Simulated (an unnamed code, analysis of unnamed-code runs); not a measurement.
**C_i (4-fold void) in MgB2C2 (Pnnm), charge 0**

How does the lattice of MgB2C2 (Pnnm) respond to C_i (4-fold void) at charge 0, and which states lie at the filling edge? The model is a cell of 60 host atoms with 1 C put in.

Main program and level: unnamed code; plane-wave PAW DFT, PBEsol; relaxation and single points of a defect supercell.

## (1) Set-up

The cell holds 61 atoms: 12 Mg, 24 B and 25 C. Its edges and angles: a = 8.528 Å, b = 8.528 Å, c = 8.298 Å, α = 90.0°, β = 90.0°, γ = 65.6°. It derives from MgB2C2 (space group Pnnm). Nearest the centre at fractional (0.250, 0.750, 0.196): C61 at 0.00 Å, B31 at 2.07 Å, B29 at 2.07 Å, C16 at 2.07 Å, C14 at 2.07 Å, B11 at 2.38 Å, B9 at 2.38 Å, C37 at 2.51 Å.

The host's dielectric constants go in as inputs: (10.49, 6.47, 9.36) for the electrons alone, (15.97, 10.30, 13.23) with the ions, from a response run on this crystal (DFPT, PBEsol) at that run's own cell.

The cell's shortest repeat is 8.3 Å.

## (2) Relaxation, PBEsol

Random displacements of about 0.05 Å break the site symmetry at the start, so that the relaxation can reach a distorted minimum if there is one. Forces are taken at the zone centre alone.

File q0.relax_smeared/input.yaml:

```yaml
crystal:
  lattice:
    - [4.61713647, 7.17054466, 0.0]
    - [-4.61713647, 7.17054466, 0.0]
    - [0.0, 0.0, 8.29776874]
  atoms:
    - { symbol: Mg, position: [0.0, 0.5, 0.16666667] }
    - { symbol: Mg, position: [0.5, 0.0, 0.16666667] }
    - { symbol: Mg, position: [0.0, 0.0, 0.0] }
    - { symbol: Mg, position: [0.5, 0.5, 0.0] }
    - { symbol: B, position: [0.30686821, 0.42273103, 0.16666667] }
    - { symbol: B, position: [0.80686821, 0.92273103, 0.16666667] }
    - { symbol: B, position: [0.19313179, 0.07726897, 0.16666667] }
    - { symbol: B, position: [0.69313179, 0.57726897, 0.16666667] }
    - { symbol: B, position: [0.42273103, 0.80686821, 0.0] }
    - { symbol: B, position: [0.92273103, 0.30686821, 0.0] }
    - { symbol: B, position: [0.07726897, 0.69313179, 0.0] }
    - { symbol: B, position: [0.57726897, 0.19313179, 0.0] }
    - { symbol: C, position: [0.002565, 0.21825059, 0.16666667] }
    - { symbol: C, position: [0.502565, 0.71825059, 0.16666667] }
    - { symbol: C, position: [0.497435, 0.28174941, 0.16666667] }
    - { symbol: C, position: [0.997435, 0.78174941, 0.16666667] }
    - { symbol: C, position: [0.21825059, 0.502565, 0.0] }
    - { symbol: C, position: [0.71825059, 0.002565, 0.0] }
    - { symbol: C, position: [0.28174941, 0.997435, 0.0] }
    - { symbol: C, position: [0.78174941, 0.497435, 0.0] }
    - { symbol: Mg, position: [0.0, 0.5, 0.5] }
    - { symbol: Mg, position: [0.5, 0.0, 0.5] }
    - { symbol: Mg, position: [0.0, 0.0, 0.33333333] }
    - { symbol: Mg, position: [0.5, 0.5, 0.33333333] }
    - { symbol: B, position: [0.30686821, 0.42273103, 0.5] }
    - { symbol: B, position: [0.80686821, 0.92273103, 0.5] }
    - { symbol: B, position: [0.19313179, 0.07726897, 0.5] }
    - { symbol: B, position: [0.69313179, 0.57726897, 0.5] }
    - { symbol: B, position: [0.42273103, 0.80686821, 0.33333333] }
    - { symbol: B, position: [0.92273103, 0.30686821, 0.33333333] }
    - { symbol: B, position: [0.07726897, 0.69313179, 0.33333333] }
    - { symbol: B, position: [0.57726897, 0.19313179, 0.33333333] }
    - { symbol: C, position: [0.002565, 0.21825059, 0.5] }
    - { symbol: C, position: [0.502565, 0.71825059, 0.5] }
    - { symbol: C, position: [0.497435, 0.28174941, 0.5] }
    - { symbol: C, position: [0.997435, 0.78174941, 0.5] }
    - { symbol: C, position: [0.21825059, 0.502565, 0.33333333] }
    - { symbol: C, position: [0.71825059, 0.002565, 0.33333333] }
    - { symbol: C, position: [0.28174941, 0.997435, 0.33333333] }
    - { symbol: C, position: [0.78174941, 0.497435, 0.33333333] }
    - { symbol: Mg, position: [0.0, 0.5, 0.83333333] }
    - { symbol: Mg, position: [0.5, 0.0, 0.83333333] }
    - { symbol: Mg, position: [0.0, 0.0, 0.66666667] }
    - { symbol: Mg, position: [0.5, 0.5, 0.66666667] }
    - { symbol: B, position: [0.30686821, 0.42273103, 0.83333333] }
    - { symbol: B, position: [0.80686821, 0.92273103, 0.83333333] }
    - { symbol: B, position: [0.19313179, 0.07726897, 0.83333333] }
    - { symbol: B, position: [0.69313179, 0.57726897, 0.83333333] }
    - { symbol: B, position: [0.42273103, 0.80686821, 0.66666667] }
    - { symbol: B, position: [0.92273103, 0.30686821, 0.66666667] }
    - { symbol: B, position: [0.07726897, 0.69313179, 0.66666667] }
    - { symbol: B, position: [0.57726897, 0.19313179, 0.66666667] }
    - { symbol: C, position: [0.002565, 0.21825059, 0.83333333] }
    - { symbol: C, position: [0.502565, 0.71825059, 0.83333333] }
    - { symbol: C, position: [0.497435, 0.28174941, 0.83333333] }
    - { symbol: C, position: [0.997435, 0.78174941, 0.83333333] }
    - { symbol: C, position: [0.21825059, 0.502565, 0.66666667] }
    - { symbol: C, position: [0.71825059, 0.002565, 0.66666667] }
    - { symbol: C, position: [0.28174941, 0.997435, 0.66666667] }
    - { symbol: C, position: [0.78174941, 0.497435, 0.66666667] }
    - { symbol: C, position: [0.25, 0.75, 0.196341] }
  host:
    repeats: [1, 1, 3]
    atoms:
      - { symbol: Mg, position: [0.0, 0.5, 0.5] }
      - { symbol: Mg, position: [0.5, 0.0, 0.5] }
      # ... 18 more atoms of the perfect host
basis:
  ecutwfc: 420
  xc_grid: 2
hamiltonian:
  xc: pbesol
  pseudopotentials: { kind: paw, paw: { folder: soft_1 }, xc_functional: pbe }
kpoints:
  mp_grid: { grid: [1, 1, 1] }
scf:
  occupations: { method: fermi_dirac, width: 0.01 }
  max_iter: 100
output:
  forces: true
  charged_corrections:
    epsilon: [10.49, 6.47, 9.36]
    static_epsilon: [15.97, 10.3, 13.23]
    defect_position: [0.25, 0.75, 0.196341]
relax:
  f_tol: 0.01
  max_steps: 80
  random_displacement: { amplitude: 0.05, seed: 1051 }
checkpoint:
  write: "../q0.relax_smeared.run"
  compress: false
  write_wavefunctions: true
  write_every: 100000
```

The run is started by

```sh
$ dft run input.yaml --threads 4 --pin off --max-ram 7536MiB --backend cpu --events-out ev --progress --plain --runs-dir out
```

Numbers of over 12 decimals in the logs are rounded to 6 here.

Log:

```text
[... repeated set-up lines and file paths are left out, and long positions are rounded to six places ...]
Engine: dft, aarch64-unknown-linux-gnu
Pseudopotentials: kind: paw
Pseudopotential: Mg, paw, valence charge 10, recommended cutoff 420 eV (normal), soft_1/Mg.paw
Pseudopotential: B, paw, valence charge 3, recommended cutoff 420 eV (normal), soft_1/B.paw
Pseudopotential: C, paw, valence charge 4, recommended cutoff 420 eV (normal), soft_1/C.paw
Functional definition: PBEsol
  exchange = pbesol_x
  correlation = pbesol_c
Crystal: 61 atoms, lattice volume = 549.435 Å³
Basis set: ecut = 420 eV, 10723 PW (Γ), exchange–correlation on 120×120×120 points (8 copies of the dense FFT grid, shifted against one another)
Bands: 207, of which v1, the nominal top of the filled ones, is band 146 counted from 1 (145 counted from 0)
Symmetry: 1 space group operations
k-points: 1
Non-local potential: Mg, projectors of the file, l = 0: 3, l = 1: 2, l = 2: 1
Non-local potential: B, projectors of the file, l = 0: 2, l = 1: 2, l = 2: 1
Non-local potential: C, projectors of the file, l = 0: 2, l = 1: 2, l = 2: 1
PAW form: soft (Blöchl's): semilocal exchange-correlation on the pseudo side does not see the compensation charge
PAW frozen core: Mg, regenerated for the run's functional, and the local potential with it (the file was generated under x = pbe(κ = 0.804, μ = 0.219515), c = pbe(β = 0.066725))
PAW frozen core: B, regenerated for the run's functional, and the local potential with it (the file was generated under x = pbe(κ = 0.804, μ = 0.219515), c = pbe(β = 0.066725))
PAW frozen core: C, regenerated for the run's functional, and the local potential with it (the file was generated under x = pbe(κ = 0.804, μ = 0.219515), c = pbe(β = 0.066725))
PAW one-centre angular grid: Mg, 110 points (default); XC on 64 Gauss nodes
PAW one-centre angular grid: B, 110 points (default); XC on 64 Gauss nodes
PAW one-centre angular grid: C, 110 points (default); XC on 64 Gauss nodes
Initial density: superposition of atomic densities (chi_scale 0.1, normalization cell, long waves kept (reshape's long-wave potential 0.12 eV rms))
Initial wavefunctions: pseudopotential atomic-orbital guess
Functional: x = pbesol(κ = 0.804, μ = 0.123457), c = pbesol(β = 0.046)
SCF iter   1: F=—  HF=-32805.349877 eV  |F-HF|=—  |Δ(HF+E_count)|=         —  Δρ=1.10e-1  dr2=8.76e1  ethr=3.10e-3  ⟨swp⟩=7.0  Hψ=960  notcnv=0  defer=3
preconditioner: auto → Resta (q_TF=auto, 2.455 Å⁻¹)  ε∞=3.9  [insulator: Δε(μ)=0.573 eV  Ē_g=12.972 eV  σ=0.010 eV  W_gap=1.00  n_scr=148 (ndim 8)  ℏωp=22.2 eV  f_vac=0.000  D(μ)=0.00/eV (n_scr^D=0)  ε∞_Penn≈3.9]
SCF iter   2: F=—  HF=-32784.646487 eV  |F-HF|=—  |Δ(HF+E_count)|=    2.07e1  Δρ=5.52e-2  dr2=2.27e1  ethr=3.10e-3  ⟨swp⟩=2.0  Hψ=342  notcnv=0  defer=55
SCF iter   3: F=—  HF=-32777.027058 eV  |F-HF|=—  |Δ(HF+E_count)|=    7.62e0  Δρ=6.84e-3  dr2=3.52e-1  ethr=3.10e-3  ⟨swp⟩=3.0  Hψ=343  notcnv=0  defer=56
SCF iter   4: F=—  HF=-32776.964046 eV  |F-HF|=—  |Δ(HF+E_count)|=   6.30e-2  Δρ=1.64e-3  dr2=2.19e-2  ethr=1.21e-4  ⟨swp⟩=3.0  Hψ=342  notcnv=0  defer=56
SCF iter   5: F=—  HF=-32776.966867 eV  |F-HF|=—  |Δ(HF+E_count)|=   2.82e-3  Δρ=4.29e-4  dr2=1.43e-3  ethr=7.51e-6  ⟨swp⟩=2.0  Hψ=282  notcnv=0  defer=56
SCF iter   6: F=—  HF=-32776.967691 eV  |F-HF|=—  |Δ(HF+E_count)|=   8.24e-4  Δρ=1.15e-4  dr2=5.54e-5  ethr=4.89e-7  ⟨swp⟩=2.0  Hψ=296  notcnv=0  defer=56
SCF iter   7: F=—  HF=-32776.967710 eV  |F-HF|=—  |Δ(HF+E_count)|=   1.89e-5  Δρ=2.96e-5  dr2=5.77e-6  ethr=1.90e-8  ⟨swp⟩=2.0  Hψ=297  notcnv=0  defer=56
SCF iter   8: F=-32776.967712 eV  HF=-32776.967712 eV  |F-HF|=2.01e-9  |Δ(HF+E_count)|=   1.74e-6  Δρ=5.57e-6  dr2=1.93e-7  ethr=8.56e-10  ⟨swp⟩=4.0  Hψ=594  notcnv=0
SCF 1 converged in 8 iterations: F = -32776.967712 eV  dr2 = 1.93e-7
  greatest PAW one-centre occupation: 1.000 electrons in one spin orbital (limit 2), on the Mg atom at site 0 (counted from 0), in its partial waves of l = 0
relax step   1: F+E_penalty+E_count = -32776.96771195 eV  Δ(F+E_penalty+E_count) = +0.000e0 eV  max|allowed force component| = 2.979e0 eV/Å  Δτ_max = 0.0000 Å  (8 SCF iters, dr2 threshold 2.50e-6 eV, accepted)
[... the SCF cycles and remarks between the steps are left out from here to the last step ...]
relax step   2: F+E_penalty+E_count = -32778.57812097 eV  Δ(F+E_penalty+E_count) = -1.610e0 eV  max|allowed force component| = 1.526e0 eV/Å  Δτ_max = 0.0994 Å  (6 SCF iters, dr2 threshold 1.00e-4 eV, accepted)
relax step   3: F+E_penalty+E_count = -32779.33139970 eV  Δ(F+E_penalty+E_count) = -7.533e-1 eV  max|allowed force component| = 1.591e0 eV/Å  Δτ_max = 0.2000 Å  (6 SCF iters, dr2 threshold 1.00e-4 eV, accepted)
relax step   4: F+E_penalty+E_count = -32779.82139881 eV  Δ(F+E_penalty+E_count) = -4.900e-1 eV  max|allowed force component| = 1.609e0 eV/Å  Δτ_max = 0.1934 Å  (6 SCF iters, dr2 threshold 1.00e-4 eV, accepted)
relax step   5: F+E_penalty+E_count = -32780.17334897 eV  Δ(F+E_penalty+E_count) = -3.520e-1 eV  max|allowed force component| = 1.378e0 eV/Å  Δτ_max = 0.1937 Å  (6 SCF iters, dr2 threshold 1.00e-4 eV, accepted)
relax step   6: F+E_penalty+E_count = -32780.53319600 eV  Δ(F+E_penalty+E_count) = -3.598e-1 eV  max|allowed force component| = 5.975e-1 eV/Å  Δτ_max = 0.2000 Å  (6 SCF iters, dr2 threshold 1.00e-4 eV, accepted)
relax step   7: F+E_penalty+E_count = -32780.67066406 eV  Δ(F+E_penalty+E_count) = -1.375e-1 eV  max|allowed force component| = 7.201e-1 eV/Å  Δτ_max = 0.1951 Å  (6 SCF iters, dr2 threshold 6.71e-5 eV, accepted)
relax step   8: F+E_penalty+E_count = -32780.66076492 eV  Δ(F+E_penalty+E_count) = +9.899e-3 eV  max|allowed force component| = 3.677e-1 eV/Å  Δτ_max = 0.0880 Å  (6 SCF iters, dr2 threshold 9.75e-5 eV, rejected (line search))
relax step   9: F+E_penalty+E_count = -32780.71633965 eV  Δ(F+E_penalty+E_count) = -4.568e-2 eV  max|allowed force component| = 1.067e-1 eV/Å  Δτ_max = 0.0440 Å  (6 SCF iters, accepted)
relax step  10: F+E_penalty+E_count = -32780.71429427 eV  Δ(F+E_penalty+E_count) = +2.045e-3 eV  max|allowed force component| = 1.259e-1 eV/Å  Δτ_max = 0.0215 Å  (6 SCF iters, dr2 threshold 7.12e-7 eV, rejected (line search))
relax step  11: F+E_penalty+E_count = -32780.72041394 eV  Δ(F+E_penalty+E_count) = -4.074e-3 eV  max|allowed force component| = 6.100e-2 eV/Å  Δτ_max = 0.0105 Å  (6 SCF iters, accepted)
relax step  12: F+E_penalty+E_count = -32780.72126722 eV  Δ(F+E_penalty+E_count) = -8.533e-4 eV  max|allowed force component| = 4.131e-2 eV/Å  Δτ_max = 0.0065 Å  (6 SCF iters, dr2 threshold 2.33e-7 eV, accepted)
relax step  13: F+E_penalty+E_count = -32780.72054096 eV  Δ(F+E_penalty+E_count) = +7.263e-4 eV  max|allowed force component| = 4.031e-2 eV/Å  Δτ_max = 0.0134 Å  (6 SCF iters, dr2 threshold 5.58e-7 eV, rejected (line search))
relax step  14: F+E_penalty+E_count = -32780.72117402 eV  Δ(F+E_penalty+E_count) = +9.320e-5 eV  max|allowed force component| = 3.755e-2 eV/Å  Δτ_max = 0.0067 Å  (6 SCF iters, rejected (line search))
relax step  15: F+E_penalty+E_count = -32780.72126722 eV  Δ(F+E_penalty+E_count) = +2.183e-10 eV  max|allowed force component| = 4.132e-2 eV/Å  Δτ_max = 0.0000 Å  (6 SCF iters, accepted)
relax step  16: F+E_penalty+E_count = -32780.72062304 eV  Δ(F+E_penalty+E_count) = +6.442e-4 eV  max|allowed force component| = 5.192e-2 eV/Å  Δτ_max = 0.0092 Å  (6 SCF iters, dr2 threshold 7.83e-7 eV, rejected (line search))
relax step  17: F+E_penalty+E_count = -32780.72164022 eV  Δ(F+E_penalty+E_count) = -3.730e-4 eV  max|allowed force component| = 1.025e-2 eV/Å  Δτ_max = 0.0046 Å  (6 SCF iters, accepted)
relax step  18: F+E_penalty+E_count = -32780.72161418 eV  Δ(F+E_penalty+E_count) = +2.605e-5 eV  max|allowed force component| = 3.565e-2 eV/Å  Δτ_max = 0.0048 Å  (6 SCF iters, rejected (line search))
SCF iter   1: F=—  HF=-32780.721699 eV  |F-HF|=—  |Δ(HF+E_count)|=         —  Δρ=1.67e-4  dr2=1.86e-4  ethr=1.73e-6  ⟨swp⟩=4.0  Hψ=421  notcnv=0  defer=52
SCF iter   2: F=—  HF=-32780.721665 eV  |F-HF|=—  |Δ(HF+E_count)|=   3.40e-5  Δρ=7.54e-5  dr2=3.37e-5  ethr=6.36e-8  ⟨swp⟩=1.0  Hψ=239  notcnv=0  defer=52
SCF iter   3: F=—  HF=-32780.721723 eV  |F-HF|=—  |Δ(HF+E_count)|=   5.83e-5  Δρ=1.22e-5  dr2=5.09e-7  ethr=1.16e-8  ⟨swp⟩=2.0  Hψ=256  notcnv=0  defer=52
iter 4 did not close the SCF: its close was put off for the readings that it lacked (scf_convergence_deferred on its scf_iter line)
SCF iter   4: F=-32780.721723 eV  HF=-32780.721723 eV  |F-HF|=5.09e-10  |Δ(HF+E_count)|=   4.78e-8  Δρ=1.55e-6  dr2=9.38e-9  ethr=1.74e-10  ⟨swp⟩=2.0  Hψ=289  notcnv=0  defer=52
iter 5 did not close the SCF: its close was put off for the readings that it lacked (scf_convergence_deferred on its scf_iter line)
SCF iter   5: F=-32780.721723 eV  HF=-32780.721723 eV  |F-HF|=1.38e-10  |Δ(HF+E_count)|=   1.27e-9  Δρ=3.93e-7  dr2=6.77e-10  ethr=3.21e-12  ⟨swp⟩=2.0  Hψ=300  notcnv=0  defer=52
SCF iter   6: F=-32780.721723 eV  HF=-32780.721723 eV  |F-HF|=7.28e-12  |Δ(HF+E_count)|=  2.18e-10  Δρ=7.36e-8  dr2=3.24e-11  ethr=1.00e-12  ⟨swp⟩=2.0  Hψ=380  notcnv=0
SCF 19 converged in 6 iterations: F = -32780.721723 eV  dr2 = 3.24e-11
relax step  19: F+E_penalty+E_count = -32780.72172283 eV  Δ(F+E_penalty+E_count) = -8.260e-5 eV  max|allowed force component| = 7.542e-3 eV/Å  Δτ_max = 0.0023 Å  (6 SCF iters, accepted)
NSCF: frozen V_eff on 1 k-points
the band table was solved once a step of the walk had ended and its energy, with any forces and stress, was formed, with the checks that follow a solve (915 applications of the Hamiltonian). They found nothing against the state; [...]
SCF converged after 6 iterations
Free energy (F): -32780.721723 eV
Harris-Foulkes:  -32780.721723 eV  (|F-HF|=7.28e-12)
Internal energy: -32780.721723 eV  (E = F + TS)
E sigma→0 (E₀):  -32780.721723 eV
Fermi energy:    8.485454 eV
--- Per-component energies (eV) ---
  E_band       = -3612.197445
  E_kinetic    = 4247.794299
  E_local      = -23429.819510  (includes V_loc(G=0)·N_el)
  E_nonlocal   = 3119.956754
  E_hartree    = 7999.712529
  E_xc         = -2285.004210
  E_vxc        = -2803.296768  (∫ρ·V_xc dr)
  E_paw        = -7671.177624  (= ΣΔE_a)
  E_vpaw       = -746.256272  (= ΣTr[D̂ρ^β])
  E_aug_tail   = -0.001039  (compensation charges beyond the density's cutoff)
  E_ewald      = -14763.769844
  E_core_change = 1.586922  (= ΣΔE_core)
  E_smearing   = -0.000000  (= −TS)
  E_closure    = 0.000000  (closes the sum)
  Σ components = -32780.721723   (vs F -32780.721723, Δ=0.00e0)
--- Forces (eV/Å), atoms counted from 1 ---
  atom   1  Mg    -0.00180560    -0.00003292     0.00057907
  atom   2  Mg     0.00036395    -0.00008550     0.00051036
  [... 6 atoms left out ...]
  atom   9  B      0.00413567    -0.00155254     0.00283644
  [... 1 atom left out ...]
  atom  11  B     -0.00050982     0.00256433    -0.00486323
  [... 2 atoms left out ...]
  atom  14  C      0.00009446     0.00011168    -0.00535069
  [... 1 atom left out ...]
  atom  16  C     -0.00137734     0.00148549     0.00754232
  [... 7 atoms left out ...]
  atom  24  Mg    -0.00068662    -0.00043292    -0.00004121
  [... 4 atoms left out ...]
  atom  29  B     -0.00281531     0.00003692     0.00015770
  [... 1 atom left out ...]
  atom  31  B     -0.00135421    -0.00247348     0.00014087
  [... 5 atoms left out ...]
  atom  37  C     -0.00347915    -0.00021179     0.00050216
  [... 1 atom left out ...]
  atom  39  C      0.00095199    -0.00141984     0.00115505
  [... 21 atoms left out ...]
  atom  61  C      0.00059727    -0.00076107     0.00195960
  max |Σ_I F_I| component: 1.34e-6 eV/Å
--- Band table (eV) ---
  k-point 0: bands = ["-66.6406", "-66.6384", "-66.6368", "-66.6347", [... 199 left out ...] "17.0165", "17.0900", "17.1232", "17.2413"]
--- Relaxed structure (19 steps of the walk, 13 accepted, 0 SCFs on fresh bases) ---
  F+E_penalty+E_count = -32780.72172283 eV   max|allowed force component| = 7.542e-3 eV/Å
  atoms:
    - { symbol: Mg, position: [0.006077, 0.478961, 0.166969] }
    - { symbol: Mg, position: [0.492589, 0.014711, 0.167037] }
    [... 6 atoms left out ...]
    - { symbol: B, position: [0.427953, 0.813196, 0.000341] }
    [... 1 atom left out ...]
    - { symbol: B, position: [0.088686, 0.688570, 0.004074] }
    [... 2 atoms left out ...]
    - { symbol: C, position: [0.506529, 0.724964, 0.167048] }
    [... 1 atom left out ...]
    - { symbol: C, position: [0.967500, 0.748964, 0.166891] }
    [... 7 atoms left out ...]
    - { symbol: Mg, position: [0.495583, 0.508418, 0.334404] }
    [... 4 atoms left out ...]
    - { symbol: B, position: [0.427985, 0.813188, 0.333730] }
    [... 1 atom left out ...]
    - { symbol: B, position: [0.088845, 0.688676, 0.330060] }
    [... 5 atoms left out ...]
    - { symbol: C, position: [0.223064, 0.487744, 0.334338] }
    [... 1 atom left out ...]
    - { symbol: C, position: [0.289232, 1.009319, 0.334663] }
    [... 21 atoms left out ...]
    - { symbol: C, position: [0.123713, 0.780237, 0.167047] }
```

Wall time 47 s (4 threads of Arm Neoverse V1, shared host); peak memory 0.69 GiB; 2.8 min of CPU time.

Step by step:

| step | energy less that of the first step (eV) | largest force component (eV/Å) |
| --- | --- | --- |
| 1 | 0.0000 | 2.9786 |
| 2 | -1.6104 | 1.5259 |
| 3 | -2.3637 | 1.5906 |
| 4 | -2.8537 | 1.6090 |
| 5 | -3.2056 | 1.3782 |
| 6 | -3.5655 | 0.5975 |
| 7 | -3.7030 | 0.7201 |
| 8 | -3.6931 | 0.3677 |
| 9 | -3.7486 | 0.1067 |
| 10 | -3.7466 | 0.1259 |
| 11 | -3.7527 | 0.0610 |
| 12 | -3.7536 | 0.0413 |
| 13 | -3.7528 | 0.0403 |
| 14 | -3.7535 | 0.0376 |
| 15 | -3.7536 | 0.0413 |
| 16 | -3.7529 | 0.0519 |
| 17 | -3.7539 | 0.0103 |
| 18 | -3.7539 | 0.0356 |
| 19 | -3.7540 | 0.0075 |

Relaxation steps 8, 10, 13, 14, 16, 18 were tried and not accepted.

The atoms that moved most (Å, from the sites as typed, ahead of the random displacement, the mean shift of all atoms taken out):

| atom | dx | dy | dz | length |
| --- | --- | --- | --- | --- |
| C61 | -0.725 | -0.696 | -0.242 | 1.033 |
| C16 | 0.011 | -0.457 | 0.003 | 0.457 |
| Mg1 | 0.123 | -0.114 | 0.003 | 0.168 |
| B6 | -0.057 | -0.130 | 0.005 | 0.142 |
| C39 | -0.022 | 0.132 | 0.012 | 0.134 |
| C19 | -0.022 | 0.131 | -0.004 | 0.133 |
| C17 | 0.089 | -0.080 | -0.001 | 0.120 |
| C37 | 0.089 | -0.079 | 0.009 | 0.119 |

The largest force component ends at 0.0075 eV/Å, within the tolerance of 0.01 eV/Å. The energy fell by 3.75 eV, counted from the randomly displaced start.

Neighbours of C61 at the end:

| atom | distance (Å) |
| --- | --- |
| C16 | 1.463 |
| B31 | 1.649 |
| B11 | 1.650 |
| Mg3 | 2.209 |
| Mg23 | 2.209 |
| B6 | 2.573 |
| C37 | 2.668 |
| C17 | 2.669 |

Among the atoms that came to bonding distance: B11–C61 1.65 Å (from 2.38); C16–C61 1.46 Å (from 2.07); B31–C61 1.65 Å (from 2.07).

(Part 1 of 2 ends here.)

[Logs are printed without paths, hosts, clocks, repeated set-up lines and the standing remarks that a program may print on its own settings, such as how far it seeks lower states.]

[Hosts, paths, dates, database ids (printed as entryN), source tags and the programs' standing remarks are cut or masked in the printed files.]

[A defect's name tells the site on which it was built; relaxed atoms can leave that site.]

[For some hosts the program warned that the k-mesh of the response run may be too coarse for force constants and the static dielectric constant; such warnings are not shown here.]
